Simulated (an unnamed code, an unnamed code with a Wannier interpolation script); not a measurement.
**Settings in Wannier-interpolated G0W0: CaMoO4 (I4_1/a)**

Wanted: errors and cost of interpolated bands of CaMoO4 (I4_1/a) under coarser or faulty settings.

Method: maximally localised Wannier functions, LDA, plane waves, PAW, in the unnamed code.

### Step 1. The structure

The structure is tetragonal, space group I4_1/a (No. 88). Conventional cell: a = 5.224 Å, b = 5.224 Å, c = 11.428 Å, α = 90.00°, β = 90.00°, γ = 90.00°. Nearest to Ca lie 8 O at 2.44 to 2.47 Å. Mo has 4 O at 1.77 Å nearest. O has 1 Mo at 1.77 Å and 2 Ca at 2.44 to 2.47 Å nearest. Farther neighbours and most contacts between anions are not listed.

The cell and positions come from the Crystallography Open Database and are kept as given unless a step says otherwise. The default PAW set here is soft_2. Its files were made with PBE.

### Step 2. Wannier model on 8×8×8

Localised functions give a small Hamiltonian that interpolates between mesh points at no cost.

input.yaml reads:

```yaml
crystal:
  lattice:
    - [-2.6118, 2.6118, 5.71425]
    - [2.6118, -2.6118, 5.71425]
    - [2.6118, 2.6118, -5.71425]
  atoms:
    - { symbol: Ca, position: [0.75, 0.25, 0.5] }
    - { symbol: Ca, position: [0.0, 0.0, 0.0] }
    - { symbol: Mo, position: [0.25, 0.75, 0.5] }
    - { symbol: Mo, position: [0.5, 0.5, 0.0] }
    - { symbol: O, position: [0.57776, 0.98246, 0.89142] }
    - { symbol: O, position: [0.73246, 0.34104, 0.9047] }
    - { symbol: O, position: [0.09104, 0.68634, 0.10858] }
    - { symbol: O, position: [0.43634, 0.82776, 0.0953] }
    - { symbol: O, position: [0.17224, 0.26754, 0.60858] }
    - { symbol: O, position: [0.01754, 0.90896, 0.5953] }
    - { symbol: O, position: [0.65896, 0.56366, 0.39142] }
    - { symbol: O, position: [0.31366, 0.42224, 0.4047] }
kpoints:
  mp_grid: { grid: [4, 4, 4] }
hamiltonian:
  xc: lda
scf:
  occupations: { method: fixed }
  n_extra_bands: 82
output:
  wannier:
    kmesh: [8, 8, 8]
    projections: [{ species: Mo, l: d, shell: 4 }, { species: O, l: p, shell: 2 }]
    minimise: true
    write_hr: true
    seedname: w
    conv_tol: 1.0e-07
    max_iter: 4000
    disentanglement:
      window: [1.7, 15.52]
      frozen_window: [1.7, 12.52]
      conv_tol: 1.0e-08
```

Launch:

```console
dft run input.yaml --threads 3 --pin off --max-ram 92160MiB --backend cuda --events-out ev --progress --plain --runs-dir out --devices 1 --max-vram 13GiB  # rebuilt from the run's record
```

Numbers of over 12 decimals in the logs are rounded to 6 here.

The log of the run:

```text
scf.n_extra_bands = 82 over 48 filled bands (N_el = 96.0): the run solves 130 bands
GPUs: using 1 of 1 available (devices: 1).
Engine: dft, x86_64-unknown-linux-gnu
Pseudopotentials: kind: paw
Pseudopotential: Ca, paw, valence charge 10, recommended cutoff 420 eV (normal), Ca.paw
Pseudopotential: Mo, paw, valence charge 14, recommended cutoff 420 eV (normal), Mo.paw
Pseudopotential: O, paw, valence charge 6, recommended cutoff 420 eV (normal), O.paw
Functional definition: SPW92
  exchange = slater_x
  correlation = pw_c
device memory: the entry about to start is reckoned to put 4.8 GiB on a device that reports 39.6 GiB free (of which the cap on the GPU budget leaves the run 13.0 GiB)
GPU FFT provider: cuFFT
GPU libraries: cuBLAS 13.8.2, cuFFT 12.4.0, cuSOLVER 12.3.4
Crystal: 12 atoms, lattice volume = 155.919 Å³
Basis set: ecut = 420 eV, 3067 PW (Γ)
Bands: 130, of which v1, the nominal top of the filled ones, is band 48 counted from 1 (47 counted from 0)
Symmetry: 8 space group operations
Space group: I41/a (ITA 88), of the structure as read, at distance tolerance 5.4e-5 Å
k-points: 14 of 64
Non-local potential: Ca, projectors of the file, l = 0: 3, l = 1: 2, l = 2: 2
Non-local potential: Mo, projectors of the file, l = 0: 3, l = 1: 2, l = 2: 2, l = 3: 1
Non-local potential: O, projectors of the file, l = 0: 2, l = 1: 2, l = 2: 1
PAW form: soft (Blöchl's): semilocal exchange-correlation on the pseudo side does not see the compensation charge
PAW frozen core: Ca, regenerated for the run's functional, and the local potential with it (the file was generated under x = pbe(κ = 0.804, μ = 0.219515), c = pbe(β = 0.066725))
PAW frozen core: Mo, regenerated for the run's functional, and the local potential with it (the file was generated under x = pbe(κ = 0.804, μ = 0.219515), c = pbe(β = 0.066725))
PAW frozen core: O, regenerated for the run's functional, and the local potential with it (the file was generated under x = pbe(κ = 0.804, μ = 0.219515), c = pbe(β = 0.066725))
PAW one-centre angular grid: Ca, 110 points (default); XC on 64 Gauss nodes
PAW one-centre angular grid: Mo, 590 points (default); XC on 64 Gauss nodes
PAW one-centre angular grid: O, 110 points (default); XC on 64 Gauss nodes
Initial density: superposition of atomic densities (neutral atoms: chi_scale 0, normalization atom), corrected by the library's trained network
Initial wavefunctions: pseudopotential atomic-orbital guess
GPU buffer pool allocated for 110592 grid points (all kernels)
GPU transforms: local potential and band sums: pruned to the plane-wave sphere, on 45×45×45
Functional: x = slater, c = lda
SCF iter   1: F=—  HF=-17683.893772 eV  |F-HF|=—  |Δ(HF+E_count)|=         —  Δρ=1.74e-2  dr2=4.26e-1  ethr=1.77e-3  ⟨swp⟩=4.0  Hψ=6714  notcnv=0  defer=1098
preconditioner: auto → Resta (q_TF=auto, 2.516 Å⁻¹)  ε∞=2.0  [insulator: Δε(μ)=3.256 eV  Ē_g=26.350 eV  n_scr=36 (ndim 8)  ℏωp=25.9 eV  f_vac=0.040  ε∞_Penn≈2.0]
SCF iter   2: F=—  HF=-17683.838402 eV  |F-HF|=—  |Δ(HF+E_count)|=   5.54e-2  Δρ=1.17e-2  dr2=2.49e-1  ethr=4.43e-4  ⟨swp⟩=2.6  Hψ=2442  notcnv=0  defer=1116
SCF iter   3: F=—  HF=-17683.794273 eV  |F-HF|=—  |Δ(HF+E_count)|=   4.41e-2  Δρ=3.05e-3  dr2=1.10e-2  ethr=2.60e-4  ⟨swp⟩=2.0  Hψ=1093  notcnv=0  defer=1117
SCF iter   4: F=—  HF=-17683.791829 eV  |F-HF|=—  |Δ(HF+E_count)|=   2.44e-3  Δρ=1.08e-3  dr2=1.01e-3  ethr=1.15e-5  ⟨swp⟩=2.0  Hψ=1092  notcnv=0  defer=1120
SCF iter   5: F=—  HF=-17683.791682 eV  |F-HF|=—  |Δ(HF+E_count)|=   1.47e-4  Δρ=1.30e-4  dr2=1.21e-5  ethr=1.05e-6  ⟨swp⟩=2.0  Hψ=1372  notcnv=0  defer=1092
SCF iter   6: F=—  HF=-17683.791458 eV  |F-HF|=—  |Δ(HF+E_count)|=   2.24e-4  Δρ=2.00e-5  dr2=3.58e-7  ethr=1.26e-8  ⟨swp⟩=2.1  Hψ=944  notcnv=0  defer=1092
SCF iter   7: F=-17683.791458 eV  HF=-17683.791458 eV  |F-HF|=1.46e-9  |Δ(HF+E_count)|=   2.77e-7  Δρ=2.21e-6  dr2=6.82e-9  ethr=1.04e-10  ⟨swp⟩=13.3  Hψ=13445  notcnv=0
SCF 1 converged in 7 iterations: F = -17683.791458 eV  dr2 = 6.82e-9
[...]
device memory: the entry about to start is reckoned to put 5.8 GiB (of the 5.9 GiB reckoned in all, the device holds 0.1 GiB already) on a device that reports 38.1 GiB free (of which the cap on the GPU budget leaves the run 12.9 GiB)
NSCF: frozen V_eff on 14 k-points
[...]
device memory: the entry about to start is reckoned to put 4.7 GiB on a device that reports 38.2 GiB free (of which the cap on the GPU budget leaves the run 13.0 GiB)
NSCF: frozen V_eff on 81 k-points
the Wannier pass solved 81 of the 512 points of its mesh, and has the states at the others by symmetry: states obtained by the crystal's operations at points that were solved too leave a residual of 3.52e-13 eV (read by the count's bands and the next), within 1.11e-5 eV
SCF converged after 7 iterations
Free energy (F): -17683.791458 eV
Harris-Foulkes:  -17683.791458 eV  (|F-HF|=1.46e-9)
Internal energy: -17683.791458 eV  (E = F + TS)
E sigma→0 (E₀):  -17683.791458 eV
Fermi energy:    6.603804 eV
--- Per-component energies (eV) ---
  E_band       = -765.394878
  E_kinetic    = 2820.991290
  E_local      = -6835.476301  (includes V_loc(G=0)·N_el)
  E_nonlocal   = 823.650538
  E_hartree    = 2340.134395
  E_xc         = -1210.996464
  E_vxc        = -1537.544698  (∫ρ·V_xc dr)
  E_paw        = -8985.192418  (= ΣΔE_a)
  E_vpaw       = -717.305990  (= ΣTr[D̂ρ^β])
  E_aug_tail   = 0.020161  (compensation charges beyond the density's cutoff)
  E_ewald      = -6639.209996
  E_core_change = 2.287336  (= ΣΔE_core)
  E_smearing   = -0.000000  (= −TS)
  E_closure    = -0.000000  (closes the sum)
  Σ components = -17683.791458   (vs F -17683.791458, Δ=0.00e0)
--- Band table (eV; the first three rows and the last of 14) ---
  k-point 0: bands = [... 44 lower, 5.9091, 6.2713, 6.6038, 6.6038, 10.0173, 10.4478, 10.7813, 10.8216, ... 78 higher]
  k-point 1: bands = [... 44 lower, 6.0766, 6.1412, 6.1586, 6.4271, 10.2277, 10.6253, 10.6311, 10.9446, ... 78 higher]
  k-point 2: bands = [... 44 lower, 6.0344, 6.0344, 6.1467, 6.1467, 10.3316, 10.3316, 10.8727, 10.8727, ... 78 higher]
  k-point 13: bands = [... 44 lower, 6.1628, 6.1628, 6.5347, 6.5347, 10.2354, 10.2354, 10.5134, 10.5134, ... 78 higher]
Wannier search: line search 1 of at most 4000: gauge-dependent spread (as the search counts it) 1.3174339 Å², largest recent change 7.7e-1 Å² and fall left 5.3e-4 Å² against conv_tol 1.0e-7 Å², 0 stops escaped
```

Run time: 51 s. Hardware: 1 × NVIDIA H100 80GB HBM3 (shared by 6 runs) with 3 threads of AMD EPYC 7R13 (Zen 3), shared host; peak memory 2.5 GiB; 79 s of CPU time.

This step gave:

```yaml
gauge_invariant_spread: 38.82 Å²
diagonal_spread: 0.007269 Å²
off_diagonal_spread: 1.164 Å²
total_spread: 39.99 Å²
least_projectability: 0.5358
localisation_steps: 38
disentanglement_steps: 129
r_m_s_interpolation_error: 2.21e-4 eV
r_m_s_error_near_the_gap: 2.83e-4 eV
```

Near the gap the model misses directly solved bands by 0.3 meV r.m.s. and by 8 meV at most in the window tested. This tests the starting bands, not the corrections carried with them.

### Step 3. Wannier model on 4×4×4

Changes to input.yaml since step 2:

```diff
@@ -27,3 +27,3 @@
   wannier:
-    kmesh: [8, 8, 8]
+    kmesh: [4, 4, 4]
     projections: [{ species: Mo, l: d, shell: 4 }, { species: O, l: p, shell: 2 }]
```

The log of the run:

```text
[...]
GPUs: using 1 of 1 available (devices: 1).
[...]
GPU FFT provider: cuFFT
GPU libraries: cuBLAS 13.8.2, cuFFT 12.4.0, cuSOLVER 12.3.4
Crystal: 12 atoms, lattice volume = 155.919 Å³
Basis set: ecut = 420 eV, 3067 PW (Γ)
Bands: 130, of which v1, the nominal top of the filled ones, is band 48 counted from 1 (47 counted from 0)
Symmetry: 8 space group operations
[...]
k-points: 14 of 64
[...]
GPU buffer pool allocated for 110592 grid points (all kernels)
[...]
SCF iter   1: F=—  HF=-17683.893772 eV  |F-HF|=—  |Δ(HF+E_count)|=         —  Δρ=1.74e-2  dr2=4.26e-1  ethr=1.77e-3  ⟨swp⟩=4.0  Hψ=6714  notcnv=0  defer=1098
[...]
SCF iter   7: F=-17683.791458 eV  HF=-17683.791458 eV  |F-HF|=1.46e-9  |Δ(HF+E_count)|=   2.77e-7  Δρ=2.21e-6  dr2=6.82e-9  ethr=1.04e-10  ⟨swp⟩=13.3  Hψ=13445  notcnv=0
SCF 1 converged in 7 iterations: F = -17683.791458 eV  dr2 = 6.82e-9
[...]
NSCF: frozen V_eff on 14 k-points
[...]
SCF converged after 7 iterations
Free energy (F): -17683.791458 eV
[...]
Internal energy: -17683.791458 eV  (E = F + TS)
E sigma→0 (E₀):  -17683.791458 eV
Fermi energy:    6.603804 eV
[...]
--- Band table (eV; the first three rows and the last of 14) ---
  k-point 0: bands = [... 44 lower, 5.9091, 6.2713, 6.6038, 6.6038, 10.0173, 10.4478, 10.7813, 10.8216, ... 78 higher]
  k-point 1: bands = [... 44 lower, 6.0766, 6.1412, 6.1586, 6.4271, 10.2277, 10.6253, 10.6311, 10.9446, ... 78 higher]
  k-point 2: bands = [... 44 lower, 6.0344, 6.0344, 6.1467, 6.1467, 10.3316, 10.3316, 10.8727, 10.8727, ... 78 higher]
  k-point 13: bands = [... 44 lower, 6.1628, 6.1628, 6.5347, 6.5347, 10.2354, 10.2354, 10.5134, 10.5134, ... 78 higher]
[...]
```

Elapsed: 11 s, on 1 × NVIDIA H100 80GB HBM3 (shared by 6 runs) with 3 threads; peak memory 1.2 GiB.

Numbers from this step:

```yaml
gauge_invariant_spread: 36.88 Å²
diagonal_spread: 0.006014 Å²
off_diagonal_spread: 1.287 Å²
total_spread: 38.17 Å²
least_projectability: 0.5462
localisation_steps: 47
disentanglement_steps: 40
r_m_s_interpolation_error: 0.001120 eV
r_m_s_error_near_the_gap: 0.001361 eV
```

Near the gap the model misses directly solved bands by 1.4 meV r.m.s. and by 23 meV at most in the window tested. This tests the starting bands, not the corrections carried with them.

Frozen up to 5.91 eV; above it the model need not follow the bands. Electronic bands along the path, in eV, zero at the valence-band top; v1 is the highest filled band, c1 the lowest empty one:

| point | v4 | v3 | v2 | v1 | c1 | c2 | c3 | c4 |
| --- | --- | --- | --- | --- | --- | --- | --- | --- |
| Γ | -0.69 | -0.33 | 0.00 | 0.00 | 3.41 | 3.84 | 4.18 | 4.22 |
| halfway | -0.53 | -0.46 | -0.45 | -0.18 | 3.62 | 4.02 | 4.03 | 4.34 |
| X | -0.57 | -0.57 | -0.46 | -0.46 | 3.73 | 3.73 | 4.27 | 4.27 |
| halfway | -0.56 | -0.56 | -0.47 | -0.47 | 3.73 | 3.73 | 4.27 | 4.27 |
| P | -0.55 | -0.55 | -0.49 | -0.49 | 3.73 | 3.73 | 4.27 | 4.27 |
| halfway | -0.65 | -0.58 | -0.38 | -0.29 | 3.72 | 3.90 | 4.11 | 4.27 |
| N | -0.62 | -0.56 | -0.33 | -0.27 | 3.80 | 3.96 | 4.03 | 4.23 |
| halfway | -0.73 | -0.35 | -0.19 | -0.15 | 3.58 | 3.92 | 4.09 | 4.25 |
| Γ | -0.69 | -0.33 | 0.00 | 0.00 | 3.41 | 3.84 | 4.18 | 4.22 |
| halfway | -0.67 | -0.23 | -0.04 | -0.04 | 3.47 | 3.77 | 4.04 | 4.06 |
| M | -0.44 | -0.44 | -0.07 | -0.07 | 3.63 | 3.63 | 3.91 | 3.91 |
| halfway | -0.48 | -0.41 | -0.19 | -0.08 | 3.71 | 3.74 | 3.93 | 3.96 |
| S | -0.60 | -0.47 | -0.32 | -0.14 | 3.83 | 3.87 | 4.04 | 4.11 |
| jump to S0 | -0.60 | -0.47 | -0.32 | -0.14 | 3.83 | 3.87 | 4.04 | 4.11 |
| halfway | -0.54 | -0.46 | -0.25 | -0.22 | 3.62 | 3.97 | 4.10 | 4.29 |
| Γ | -0.69 | -0.33 | 0.00 | 0.00 | 3.41 | 3.84 | 4.18 | 4.22 |
| jump to X | -0.57 | -0.57 | -0.46 | -0.46 | 3.73 | 3.73 | 4.27 | 4.27 |
| halfway | -0.62 | -0.55 | -0.45 | -0.41 | 3.70 | 3.78 | 4.24 | 4.26 |
| R | -0.64 | -0.53 | -0.41 | -0.34 | 3.69 | 3.83 | 4.19 | 4.23 |
| jump to G | -0.64 | -0.53 | -0.41 | -0.34 | 3.69 | 3.83 | 4.19 | 4.23 |
| halfway | -0.43 | -0.38 | -0.21 | -0.17 | 3.71 | 3.84 | 3.96 | 4.01 |
| M | -0.44 | -0.44 | -0.07 | -0.07 | 3.63 | 3.63 | 3.91 | 3.91 |

The same for Kohn-Sham, solved directly:

| point | v4 | v3 | v2 | v1 | c1 | c2 | c3 | c4 |
| --- | --- | --- | --- | --- | --- | --- | --- | --- |
| Γ | -0.69 | -0.33 | 0.00 | 0.00 | 3.41 | 3.84 | 4.18 | 4.22 |
| X | -0.57 | -0.57 | -0.46 | -0.46 | 3.73 | 3.73 | 4.27 | 4.27 |
| P | -0.55 | -0.55 | -0.49 | -0.49 | 3.73 | 3.73 | 4.27 | 4.27 |
| N | -0.62 | -0.56 | -0.33 | -0.27 | 3.80 | 3.96 | 4.03 | 4.23 |
| Γ | -0.69 | -0.33 | 0.00 | 0.00 | 3.41 | 3.84 | 4.18 | 4.22 |
| M | -0.44 | -0.44 | -0.07 | -0.07 | 3.63 | 3.63 | 3.91 | 3.91 |
| S | -0.60 | -0.47 | -0.32 | -0.14 | 3.83 | 3.87 | 4.04 | 4.11 |
| S0 | -0.60 | -0.47 | -0.32 | -0.14 | 3.83 | 3.87 | 4.04 | 4.11 |
| Γ | -0.69 | -0.33 | 0.00 | 0.00 | 3.41 | 3.84 | 4.18 | 4.22 |
| X | -0.57 | -0.57 | -0.46 | -0.46 | 3.73 | 3.73 | 4.27 | 4.27 |
| R | -0.64 | -0.53 | -0.41 | -0.34 | 3.70 | 3.83 | 4.19 | 4.23 |
| G | -0.64 | -0.53 | -0.41 | -0.34 | 3.70 | 3.83 | 4.19 | 4.23 |
| M | -0.44 | -0.44 | -0.07 | -0.07 | 3.63 | 3.63 | 3.91 | 3.91 |

### Step 4. A faulty Wannier input

Changes to input.yaml since step 3:

```diff
@@ -33,3 +33,3 @@
     conv_tol: 1.0e-07
-    max_iter: 4000
+    max_iter: 3
     disentanglement:
```

The log of the run:

```text
Error: invalid value for `output.wannier.max_iter`: must be ≥ 5; got 3
```

Run time: 0.16 s. Hardware: 3 threads; peak memory 0.1 GiB.

The program refused the input before any cycle.

The program's message: “Error: invalid value for `output.wannier.max_iter`: must be ≥ 5; got 3”

The fault put into this input: too few iterations.

(Continued in part 2 of 2.)

[Paths, hosts, dates, memory and timing lines, banners, echoed tables and standing remarks are left out of the program output.]

[Logs are printed without paths, hosts, clocks, repeated set-up lines and the standing remarks that a program may print on its own settings, such as how far it seeks lower states.]

[Runs of the session that timed out or met a known fault of the program may be left out.]

[Hosts, paths, dates, database ids (printed as entryN), source tags and the programs' standing remarks are cut or masked in the printed files.]
